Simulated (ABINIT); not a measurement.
# NaCl (Fm-3m): G0W0 in ABINIT against the wavefunction cutoff in GW, part 2 of 2

How does the gap of NaCl (Fm-3m) converge in the wavefunction cutoff in GW?

ABINIT 10.8.3; PBE and many-body steps on it, plane waves. Known limits of the many-body steps: not at the basis limit; coarse k mesh.

So far. Step 2 (Screening, 4×4×4 mesh, 80 bands, screening to 163.3 eV): Local fields lower ε∞ by 15 %. On a Γ-centred mesh this coarse the value itself is usually too large, while a short band sum pulls it down. Step 5 (19 Ha): The gap on the mesh goes from 5.15 eV to 8.02 eV, a correction of +2.87 eV.

The database entry behind the starting cell differs from later determinations by our own check (an axis about 0.4 % short against later determinations), so it need not match the best structure at ambient conditions.

## Step 6: Screening, 4×4×4 mesh, 80 bands, screening to 163.3 eV

This step: RPA screening on PBE, plane waves, norm-conserving pseudopotentials.

Contents of run.abi:

```
acell 3*1.0 Angstrom
rprim 
  0.000000000000 2.810000000000 2.810000000000
  2.810000000000 0.000000000000 2.810000000000
  2.810000000000 2.810000000000 0.000000000000
ntypat 2
znucl 11 17
natom 2
typat 1 2
xred 
  0.000000000000 0.000000000000 0.000000000000
  0.500000000000 0.500000000000 0.500000000000
pp_dirpath "pseudos"
pseudos "Na.upf, Cl.upf"
ecut 38
ngkpt 4 4 4
nshiftk 1
shiftk 0 0 0
kptopt 1
chksymbreak 0
istwfk *1
occopt 1
irdwfk 1
optdriver 3
nband 80
ecuteps 6
inclvkb 2
awtr 1
symchi 1
ecutwfn 28.5
indata_prefix "in"
outdata_prefix "out"
tmpdata_prefix "tmp"
```

Run with:

```console
> OMP_NUM_THREADS=1 mpirun -n 4 abinit run.abi > log
```

What it wrote:

```text
.Version 10.8.3 of ABINIT. v10.8.2 released Aug 2026.

 Symmetries : space group Fm -3 m (#225); Bravais cF (face-center cubic)
[... echo of the input left out ...]
== DATASET  1 ==================================================================
-   mpi_nproc: 4, omp_nthreads: 1 (-1 if OMP is not activated)

--- !DatasetInfo
iteration_state: {dtset: 1, }
dimensions: {natom: 2, nkpt: 8, mband: 80, nsppol: 1, nspinor: 1, nspden: 1, mpw: 2200, }
cutoff_energies: {ecut:  28.5, pawecutdg:  -1.0, }
[...]
--------------------------------------------------------------------------------
[... chi0 elements left out ...]
 For q-point:  0.000010 0.000020 0.000030
  dielectric constant =   2.3811
  dielectric constant without local fields =   2.7953

  Average fulfillment of the sum rule on Im[epsilon] for q-point    1 :     56.00  [%]
[... wings left out ...]
  q-point number  2        q = ( 0.250000, 0.000000, 0.000000) [r.l.u.]
--------------------------------------------------------------------------------
[... chi0 elements left out ...]
  Average fulfillment of the sum rule on Im[epsilon] for q-point    2 :     65.38  [%]

 [... 6 further q-points ...]
```

Elapsed: 10 s, on 4 MPI ranks of Arm Neoverse V1, shared host; peak memory 0.53 GiB; 40 s of CPU time.

Numbers from this step:

```
ε∞ with local fields, on this mesh, along the program's q direction : 2.381
the same without local fields                                       : 2.795
plasma frequency                                                    : 22.30 eV
plane waves in the screening matrix                                 : 181
```

## Step 7: 28.5 Ha

This step: G0W0 on PBE, plane waves, norm-conserving pseudopotentials.

run.abi: that of step 6 with these lines changed.

```diff
@@ -23,8 +23,15 @@
 irdwfk 1
-optdriver 3
+optdriver 4
 nband 80
+gwcalctyp 0
+ecutsigx 28.5
+symsigma 1
+nkptgw 1
+kptgw 
+  0.0000000000 0.0000000000 0.0000000000
+bdgw 
+  6 12
 ecuteps 6
-inclvkb 2
-awtr 1
-symchi 1
+irdscr 1
+ppmodel 1
 ecutwfn 28.5
```

What it wrote:

```text
.Version 10.8.3 of ABINIT. v10.8.2 released Aug 2026.

 Symmetries : space group Fm -3 m (#225); Bravais cF (face-center cubic)
[... echo of the input left out ...]
== DATASET  1 ==================================================================
-   mpi_nproc: 4, omp_nthreads: 1 (-1 if OMP is not activated)

--- !DatasetInfo
iteration_state: {dtset: 1, }
dimensions: {natom: 2, nkpt: 8, mband: 80, nsppol: 1, nspinor: 1, nspden: 1, mpw: 2200, }
cutoff_energies: {ecut:  28.5, pawecutdg:  -1.0, }
[...]
10  10.523  -8.380  -3.599  -3.175   0.860  -0.163  -6.999   1.380  11.904
       11  10.523  -8.380  -3.599  -3.175   0.860  -0.163  -6.999   1.380  11.904
       12  10.523  -8.380  -3.599  -3.175   0.860  -0.163  -6.999   1.380  11.904

== END DATASET(S) ==============================================================
================================================================================

 -outvars: echo values of variables after computation  --------
           etotal      0.0000000000E+00
            nband          80
             nkpt           8
          spgroup         225
 [... the other variables as echoed above ...]

 Calculation completed.
```

Elapsed: 4.2 s, on 4 MPI ranks; peak memory 0.47 GiB; 16 s of CPU time.

Numbers from this step:

* G0W0 gap on the points computed: 7.995 eV
* starting gap on the mesh: 5.150 eV
* k of the valence top: 0, 0, 0
* k of the conduction bottom: 0, 0, 0
* least direct G0W0 gap on the computed points: 7.995 eV

Against the run before, the gap moves by −0.027 eV.

## Step 8: Screening, 4×4×4 mesh, 80 bands, screening to 163.3 eV

This step: RPA screening on PBE, plane waves, norm-conserving pseudopotentials.

run.abi: that of step 7 with these lines changed.

```diff
@@ -23,16 +23,8 @@
 irdwfk 1
-optdriver 4
+optdriver 3
 nband 80
-gwcalctyp 0
-ecutsigx 28.5
-symsigma 1
-nkptgw 1
-kptgw 
-  0.0000000000 0.0000000000 0.0000000000
-bdgw 
-  6 12
 ecuteps 6
-irdscr 1
-ppmodel 1
-ecutwfn 28.5
+inclvkb 2
+awtr 1
+symchi 1
 indata_prefix "in"
```

What it wrote:

```text
.Version 10.8.3 of ABINIT. v10.8.2 released Aug 2026.

 Symmetries : space group Fm -3 m (#225); Bravais cF (face-center cubic)
[... echo of the input left out ...]
== DATASET  1 ==================================================================
-   mpi_nproc: 4, omp_nthreads: 1 (-1 if OMP is not activated)

--- !DatasetInfo
iteration_state: {dtset: 1, }
dimensions: {natom: 2, nkpt: 8, mband: 80, nsppol: 1, nspinor: 1, nspden: 1, mpw: 3383, }
cutoff_energies: {ecut:  38.0, pawecutdg:  -1.0, }
[...]
--------------------------------------------------------------------------------
[... chi0 elements left out ...]
 For q-point:  0.000010 0.000020 0.000030
  dielectric constant =   2.3807
  dielectric constant without local fields =   2.7950

  Average fulfillment of the sum rule on Im[epsilon] for q-point    1 :     56.01  [%]
[... wings left out ...]
  q-point number  2        q = ( 0.250000, 0.000000, 0.000000) [r.l.u.]
--------------------------------------------------------------------------------
[... chi0 elements left out ...]
  Average fulfillment of the sum rule on Im[epsilon] for q-point    2 :     65.39  [%]

 [... 6 further q-points ...]
```

It took 16 s on 4 MPI ranks; peak memory 0.74 GiB.

Numbers from this step:

* ε∞ with local fields, on this mesh, along the program's q direction: 2.381
* the same without local fields: 2.795
* plasma frequency: 22.30 eV
* plane waves in the screening matrix: 181

## Step 9: 38 Ha

This step: G0W0 on PBE, plane waves, norm-conserving pseudopotentials.

run.abi: that of step 8 with these lines changed.

```diff
@@ -23,8 +23,15 @@
 irdwfk 1
-optdriver 3
+optdriver 4
 nband 80
+gwcalctyp 0
+ecutsigx 38
+symsigma 1
+nkptgw 1
+kptgw 
+  0.0000000000 0.0000000000 0.0000000000
+bdgw 
+  6 12
 ecuteps 6
-inclvkb 2
-awtr 1
-symchi 1
+irdscr 1
+ppmodel 1
 indata_prefix "in"
```

What it wrote:

```text
.Version 10.8.3 of ABINIT. v10.8.2 released Aug 2026.

 Symmetries : space group Fm -3 m (#225); Bravais cF (face-center cubic)
[... echo of the input left out ...]
== DATASET  1 ==================================================================
-   mpi_nproc: 4, omp_nthreads: 1 (-1 if OMP is not activated)

--- !DatasetInfo
iteration_state: {dtset: 1, }
dimensions: {natom: 2, nkpt: 8, mband: 80, nsppol: 1, nspinor: 1, nspden: 1, mpw: 3383, }
cutoff_energies: {ecut:  38.0, pawecutdg:  -1.0, }
[...]
10  10.523  -8.376  -3.599  -3.176   0.861  -0.162  -6.999   1.378  11.901
       11  10.523  -8.376  -3.599  -3.176   0.861  -0.162  -6.999   1.378  11.901
       12  10.523  -8.376  -3.599  -3.176   0.861  -0.162  -6.999   1.378  11.901

== END DATASET(S) ==============================================================
================================================================================

 -outvars: echo values of variables after computation  --------
           etotal      0.0000000000E+00
            nband          80
             nkpt           8
          spgroup         225
 [... the other variables as echoed above ...]

 Calculation completed.
```

The job ended after 4.6 s (4 MPI ranks; peak memory 0.58 GiB; 18 s of CPU time).

Numbers from this step:

```yaml
g0w0_gap_on_the_points_computed: 7.989 eV
starting_gap_on_the_mesh: 5.150 eV
k_of_the_valence_top: 0, 0, 0
k_of_the_conduction_bottom: 0, 0, 0
least_direct_g0w0_gap_on_the_computed_points: 7.989 eV
```

Against the run before, the gap moves by −0.006 eV.

## Step 10: The runs together

Times are wall times on 4 MPI ranks of Arm Neoverse V1, shared host, good to a factor of about two. A run's time includes the screening step that it read.

```
    run   mesh  bands  screening cutoff (eV)  DFT gap (eV)  gap on the mesh (eV)  direct (eV)  ε∞ used  time
11.4 Ha  4×4×4     80                  163.3         5.150                 8.166        8.166     2.40  11 s
  19 Ha  4×4×4     80                  163.3         5.150                 8.022        8.022     2.38  15 s
28.5 Ha  4×4×4     80                  163.3         5.150                 7.995        7.995     2.38  14 s
  38 Ha  4×4×4     80                  163.3         5.150                 7.989        7.989     2.38  21 s
```

## Step 11: Results

| Quantity | Value |
| --- | --- |
| 11.4 Ha | 8.166 eV |
| 19 Ha | 8.022 eV |
| 28.5 Ha | 7.995 eV |
| 38 Ha | 7.989 eV |
| known limits | not at the basis limit; coarse k mesh |

The setting moved: wavefunction cutoff in GW. From 11.4 Ha to 38 Ha the gap moves by −0.18 eV. It holds to 0.03 eV from 28.5 Ha on. Bands and screening cutoff are coupled, so a series along one setting does not show full convergence. The exchange cutoff follows the wavefunction cutoff here. Bands and cutoff are finite, so the gap is not at the basis limit. The miss can reach some tenths of an eV and take either sign; the mesh is an error of its own. In the G0W0 runs levels were corrected at 1 k point alone, so a gap called «on the mesh» is the least over those, and an edge elsewhere would be missed. The 4×4×4 mesh is coarse for this cell, which bears on the long-range parts of exchange and screening.

[Paths, hosts, dates, memory and timing lines, banners, echoed tables and standing remarks are left out of the program output.]

[Logs are printed without paths, hosts, clocks, repeated set-up lines and the standing remarks that a program may print on its own settings, such as how far it seeks lower states.]

[Runs of the session that timed out or met a known fault of the program may be left out.]

[Hosts, paths, dates, database ids (printed as entryN), source tags and the programs' standing remarks are cut or masked in the printed files.]

[G0W0 gaps are taken among the corrected bands and points alone; a level outside them can change the order at an edge.]

[Where the unnamed code stands beside ABINIT at settings called matched, ABINIT's density can come from a denser mesh and the files from another edition; pairs whose starting gaps differed by over 0.03 eV were left out, so agreement reads better than it is.]
